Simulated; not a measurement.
# RbFeF3: which magnetic order is lowest

Aim: find out whether RbFeF3 carries moments, and which collinear order costs least.

Method: PBE with U = 4.5 eV on Fe d; plane-wave spin-polarised DFT, collinear, PAW, self-consistent single point; PAW set soft_1.

This is a report of a sequence of runs, with most program output left out.

## (1) The structure

The structure is cubic, space group Pm-3m (No. 221). Conventional cell: a = 4.221 Å, b = 4.221 Å, c = 4.221 Å, α = 90.00°, β = 90.00°, γ = 90.00°. Nearest to Rb lie 12 F at 2.98 Å. Nearest to Fe lie 6 F at 2.11 Å. F has 2 Fe at 2.11 Å and 4 Rb at 2.98 Å nearest. Farther neighbours and most contacts between anions are not listed.

## (2) Run 1 (ferro +)

The first start has every moment pointing the same way.

Contents of input.yaml:

```yaml
crystal:
  lattice:
    - [4.220695, 0.0, 0.0]
    - [0.0, 4.220695, 0.0]
    - [0.0, 0.0, 4.220695]
  atoms:
    - { symbol: Rb, position: [0.0, 0.0, 0.0] }
    - { symbol: Fe, position: [0.5, 0.5, 0.5], spin: 4.0 }
    - { symbol: F, position: [0.0, 0.5, 0.5] }
    - { symbol: F, position: [0.5, 0.0, 0.5] }
    - { symbol: F, position: [0.5, 0.5, 0.0] }
magnetization:
  spin_polarized: true
kpoints:
  mp_grid: { grid: [6, 6, 6] }
hamiltonian:
  xc: pbe
  hubbard:
    sites: [{ species: Fe, l: d, u_eff: 4.5 }]
    projectors: ortho-atomic
  pseudopotentials: { kind: paw, paw: { folder: soft_1 } }
scf:
  occupations: { method: fermi_dirac, width: 0.05 }
checkpoint:
  write: ground.run
  compress: false
  write_wavefunctions: false
  write_every: 100000
```

On the command line:

```bash
$ dft run input.yaml --threads 4 --pin off --max-ram 8192MiB --backend cpu --events-out ev --progress --plain --runs-dir out
```

The job ended after 78 s (4 threads of Intel Xeon Platinum 8259CL at 2.50GHz (Skylake/Cascade Lake), shared host; peak memory 1.2 GiB; 4.4 min of CPU time).

Site moment by atom:

```csv
atom,site moment (μB)
Rb1,0.00
Fe2,3.50
F3,0.05
F4,0.04
F5,0.05
```

The run ends ferromagnetic, with moments up to 3.50 μB.

## (3) Run 2 (antiferro q=(1/2,1/2,1/2) +−)

Wavevectors q are in fractions of the reciprocal vectors of the first cell as typed.

Opposed moments come next; the k mesh has the same density, so that energies compare.

To compare like with like, the orbital state of the lowest run so far is carried over.

This order needs a doubled cell of 10 atoms.

Contents of input.yaml:

```yaml
crystal:
  lattice:
    - [8.44139, 0.0, 0.0]
    - [4.220695, 4.220695, 0.0]
    - [4.220695, 0.0, 4.220695]
  atoms:
    - { symbol: Rb, position: [0.0, 0.0, 0.0] }
    - { symbol: Rb, position: [0.5, 0.0, 0.0] }
    - { symbol: Fe, position: [0.75, 0.5, 0.5], spin: 4.0 }
    - { symbol: Fe, position: [0.25, 0.5, 0.5], spin: -4.0 }
    - { symbol: F, position: [0.5, 0.5, 0.5] }
    - { symbol: F, position: [0.0, 0.5, 0.5] }
    - { symbol: F, position: [0.0, 0.0, 0.5] }
    - { symbol: F, position: [0.5, 0.0, 0.5] }
    - { symbol: F, position: [0.0, 0.5, 0.0] }
    - { symbol: F, position: [0.5, 0.5, 0.0] }
magnetization:
  spin_polarized: true
kpoints:
  mp_grid: { grid: [3, 6, 6] }
hamiltonian:
  xc: pbe
  hubbard:
    occupation_matrices:
      a1_more:
        matrix:
          - [0.9963, 0.0, 0.0, 0.0, 0.0]
          - [0.0, 0.998, 0.0, 0.0, 0.0]
          - [0.0, 0.0, 0.998, 0.0, 0.0]
          - [0.0, 0.0, 0.0, 0.9963, 0.0]
          - [0.0, 0.0, 0.0, 0.0, 0.998]
      a1_less:
        matrix:
          - [0.0769, 0.0022, 0.0, -0.0025, 0.0]
          - [0.0022, 0.0268, 0.0, 0.0038, 0.0]
          - [0.0, 0.0, 0.512, 0.0, -0.4843]
          - [-0.0025, 0.0038, 0.0, 0.074, 0.0]
          - [0.0, 0.0, -0.4843, 0.0, 0.512]
    sites:
      - { site: 2, l: d, u_eff: 4.5, starting_ns: [{ spin: up, occupation_matrix: a1_more }, { spin: down, occupation_matrix: a1_less }] }
      - { site: 3, l: d, u_eff: 4.5, starting_ns: [{ spin: up, occupation_matrix: a1_less }, { spin: down, occupation_matrix: a1_more }] }
    projectors: ortho-atomic
  pseudopotentials: { kind: paw, paw: { folder: soft_1 } }
scf:
  occupations: { method: fermi_dirac, width: 0.05 }
  lower_state_search: "off"
checkpoint:
  write: ground.run
  compress: false
  write_wavefunctions: false
  write_every: 100000
```

Wall time 12 s (4 threads); peak memory 0.99 GiB; 44 s of CPU time.

Site moment by atom:

```csv
atom,site moment (μB)
Rb1,0.00
Rb2,0.00
Fe3,3.48
Fe4,-3.48
F5,0.00
F6,0.00
F7,0.00
F8,0.00
F9,0.00
F10,0.00
```

The run ends antiferromagnetic, with moments up to 3.48 μB, 6.36 meV an atom below the first run in free energy.

## (4) Start 3: antiferro q=(0,0,1/2) +−

A self-consistent run from these starting moments shows which magnetic state they lead to.

The shells start from the occupation matrices of the lowest run so far, in the hope that the orders share one orbital state.

This order needs a doubled cell of 10 atoms.

This run holds the same structure in another cell (a 8.441 → 4.221 Å, b 5.969 → 4.221 Å, c 5.969 → 8.441 Å, α 60.0 → 90.0°, β 45.0 → 90.0°, γ 45.0 → 90.0°).

Contents of input.yaml:

```yaml
crystal:
  lattice:
    - [4.220695, 0.0, 0.0]
    - [0.0, 4.220695, 0.0]
    - [0.0, 0.0, 8.44139]
  atoms:
    - { symbol: Rb, position: [0.0, 0.0, 0.0] }
    - { symbol: Rb, position: [0.0, 0.0, 0.5] }
    - { symbol: Fe, position: [0.5, 0.5, 0.25], spin: 4.0 }
    - { symbol: Fe, position: [0.5, 0.5, 0.75], spin: -4.0 }
    - { symbol: F, position: [0.0, 0.5, 0.25] }
    - { symbol: F, position: [0.0, 0.5, 0.75] }
    - { symbol: F, position: [0.5, 0.0, 0.25] }
    - { symbol: F, position: [0.5, 0.0, 0.75] }
    - { symbol: F, position: [0.5, 0.5, 0.0] }
    - { symbol: F, position: [0.5, 0.5, 0.5] }
magnetization:
  spin_polarized: true
kpoints:
  mp_grid: { grid: [6, 6, 3] }
hamiltonian:
  xc: pbe
  hubbard:
    occupation_matrices:
      a1_more:
        matrix:
          - [0.9953, 0.0, 0.0, 0.0, 0.0]
          - [0.0, 0.998, 0.0, 0.0, 0.0]
          - [0.0, 0.0, 0.998, 0.0, 0.0]
          - [0.0, 0.0, 0.0, 0.9953, 0.0]
          - [0.0, 0.0, 0.0, 0.0, 0.998]
      a1_less:
        matrix:
          - [0.0839, 0.0026, 0.0, -0.003, 0.0]
          - [0.0026, 0.0274, 0.0, 0.0044, 0.0]
          - [0.0, 0.0, 0.5121, 0.0, -0.4842]
          - [-0.003, 0.0044, 0.0, 0.0805, 0.0]
          - [0.0, 0.0, -0.4842, 0.0, 0.5121]
    sites:
      - { site: 2, l: d, u_eff: 4.5, starting_ns: [{ spin: up, occupation_matrix: a1_more }, { spin: down, occupation_matrix: a1_less }] }
      - { site: 3, l: d, u_eff: 4.5, starting_ns: [{ spin: up, occupation_matrix: a1_less }, { spin: down, occupation_matrix: a1_more }] }
    projectors: ortho-atomic
  pseudopotentials: { kind: paw, paw: { folder: soft_1 } }
scf:
  occupations: { method: fermi_dirac, width: 0.05 }
  lower_state_search: "off"
checkpoint:
  write: ground.run
  compress: false
  write_wavefunctions: false
  write_every: 100000
```

Elapsed: 16 s, on 4 threads; peak memory 0.94 GiB.

Site moment by atom:

```csv
atom,site moment (μB)
Rb1,0.00
Rb2,0.00
Fe3,3.50
Fe4,-3.50
F5,0.05
F6,-0.05
F7,0.04
F8,-0.04
F9,0.00
F10,0.00
```

The run ends antiferromagnetic, with moments up to 3.50 μB, 2.25 meV an atom below the first run in free energy.

## (5) Start 4: antiferro q=(0,1/2,1/2) +−

The density is converged from the given moments; the state reached depends on that start.

To compare like with like, the orbital state of the lowest run so far is carried over.

The cell is doubled to 10 atoms to hold this order.

This run holds the same structure in another cell (b 4.221 → 8.441 Å, c 8.441 → 5.969 Å, α 90.0 → 45.0°).

input.yaml, the sections that differ from step 4:

```yaml
crystal:
  lattice:
    - [4.220695, 0.0, 0.0]
    - [0.0, 8.44139, 0.0]
    - [0.0, 4.220695, 4.220695]
  atoms:
    - { symbol: Rb, position: [0.0, 0.0, 0.0] }
    - { symbol: Rb, position: [0.0, 0.5, 0.0] }
    - { symbol: Fe, position: [0.5, 0.0, 0.5], spin: 4.0 }
    - { symbol: Fe, position: [0.5, 0.5, 0.5], spin: -4.0 }
    - { symbol: F, position: [0.0, 0.0, 0.5] }
    - { symbol: F, position: [0.0, 0.5, 0.5] }
    - { symbol: F, position: [0.5, 0.75, 0.5] }
    - { symbol: F, position: [0.5, 0.25, 0.5] }
    - { symbol: F, position: [0.5, 0.25, 0.0] }
    - { symbol: F, position: [0.5, 0.75, 0.0] }
kpoints:
  mp_grid: { grid: [6, 3, 6] }
# magnetization, hamiltonian, scf, checkpoint: as in step 4
```

Wall time 14 s (4 threads); peak memory 0.97 GiB.

The run ends antiferromagnetic, with moments up to 3.49 μB, 4.40 meV an atom below the first run in free energy.

## (6) Start 5: ferro +

The same order again, its shells started from the orbital state of the lowest run.

Contents of input.yaml:

```yaml
crystal:
  lattice:
    - [4.220695, 0.0, 0.0]
    - [0.0, 4.220695, 0.0]
    - [0.0, 0.0, 4.220695]
  atoms:
    - { symbol: Rb, position: [0.0, 0.0, 0.0] }
    - { symbol: Fe, position: [0.5, 0.5, 0.5], spin: 4.0 }
    - { symbol: F, position: [0.0, 0.5, 0.5] }
    - { symbol: F, position: [0.5, 0.0, 0.5] }
    - { symbol: F, position: [0.5, 0.5, 0.0] }
magnetization:
  spin_polarized: true
kpoints:
  mp_grid: { grid: [6, 6, 6] }
hamiltonian:
  xc: pbe
  hubbard:
    occupation_matrices:
      a1_more:
        matrix:
          - [0.9953, 0.0, 0.0, 0.0, 0.0]
          - [0.0, 0.998, 0.0, 0.0, 0.0]
          - [0.0, 0.0, 0.998, 0.0, 0.0]
          - [0.0, 0.0, 0.0, 0.9953, 0.0]
          - [0.0, 0.0, 0.0, 0.0, 0.998]
      a1_less:
        matrix:
          - [0.0839, 0.0026, 0.0, -0.003, 0.0]
          - [0.0026, 0.0274, 0.0, 0.0044, 0.0]
          - [0.0, 0.0, 0.5121, 0.0, -0.4842]
          - [-0.003, 0.0044, 0.0, 0.0805, 0.0]
          - [0.0, 0.0, -0.4842, 0.0, 0.5121]
    sites:
      - { site: 1, l: d, u_eff: 4.5, starting_ns: [{ spin: up, occupation_matrix: a1_more }, { spin: down, occupation_matrix: a1_less }] }
    projectors: ortho-atomic
  pseudopotentials: { kind: paw, paw: { folder: soft_1 } }
scf:
  occupations: { method: fermi_dirac, width: 0.05 }
  lower_state_search: "off"
checkpoint:
  write: ground.run
  compress: false
  write_wavefunctions: false
  write_every: 100000
```

Run time: 10 s. Hardware: 4 threads; peak memory 0.64 GiB.

The run ends ferromagnetic, with moments up to 3.50 μB.

It ends on the same state as the earlier run of this order.

## (7) Energies of the orders

Lowest of the starts tried; no proof of the ground state. Ranking, by row:

```csv
typed order,final state,order kept,energy over the lowest (meV an atom),energy (meV a magnetic atom),largest moment (μB),net moment (μB a cell),atoms
"antiferro q=(1/2,1/2,1/2) +-",antiferromagnetic,yes,0,0,3.483,0,10
"antiferro q=(0,1/2,1/2) +-",antiferromagnetic,yes,1.962,9.81,3.49,0,10
"antiferro q=(0,0,1/2) +-",antiferromagnetic,yes,4.113,20.57,3.497,0,10
ferro +,ferromagnetic,yes,6.363,31.82,3.504,4,5
```

## (8) Do the couplings give these energies?

Couplings from a run on the lowest state (constrained moments), the nearest shells, then any above a tenth of the largest J:

```csv
pair,distance (Å),mean J (meV),range within the shell (meV)
Fe–Fe,4.22,-2.73,0.081
Fe–Fe,5.97,-0.0308,0.0069
Fe–Fe,7.31,-7.8e-4,0
Fe–Fe,8.44,0.0154,0
Fe–Fe,9.44,1.7e-4,0
```

With E = −Σ J e·e over ordered pairs, summed pair by pair out to 10.34 Å, the orders cost (meV a magnetic atom):

```csv
typed order,self-consistent,from the couplings
"antiferro q=(1/2,1/2,1/2) +-",0.0,0.0
"antiferro q=(0,1/2,1/2) +-",9.8,10.5
"antiferro q=(0,0,1/2) +-",20.6,21.3
ferro +,31.8,32.8
```

## (9) Outcome

| Property | Result |
| --- | --- |
| lowest state found | antiferromagnetic (typed antiferro q=(1/2,1/2,1/2) +−) |
| largest site moment in that state | 3.48 μB |
| net moment a cell in that state | 0 μB |
| next state | antiferromagnetic, 9.81 meV a magnetic atom higher |

Of the runs that finished, the antiferromagnetic state from the start «antiferro q=(1/2,1/2,1/2) +−» lies lowest, with moments up to 3.48 μB, 9.8 meV a magnetic atom below the next, another antiferromagnetic state. The moments on Fe change by no more than 1 % between the orders, so they keep their size. The couplings rank the orders as the self-consistent runs do; the largest miss is 0.965 meV, on an order at 31.8 meV.

Caveats: Only 4 distinct collinear end states were compared; further patterns, canted and longer-period orders are not in the ranking. The cell is a computed entry of a database, at its computed volume; whether it is the phase that this substance takes at low temperature was not checked, so the results belong to this structure alone. The program's own search for lower states was off in the run that this rests on.

[Logs and program files are shortened in this print: banners, set-up blocks, solver, clock and traceback lines can be left out without a mark of their own.]

[Logs are printed without paths, hosts, clocks, repeated set-up lines and the standing remarks that a program may print on its own settings, such as how far it seeks lower states.]

[Hosts, paths, dates, database ids (printed as entryN), source tags and the programs' standing remarks are cut or masked in the printed files.]

[Where a cell is said to come from a database of computed structures, the database is the Materials Project.]
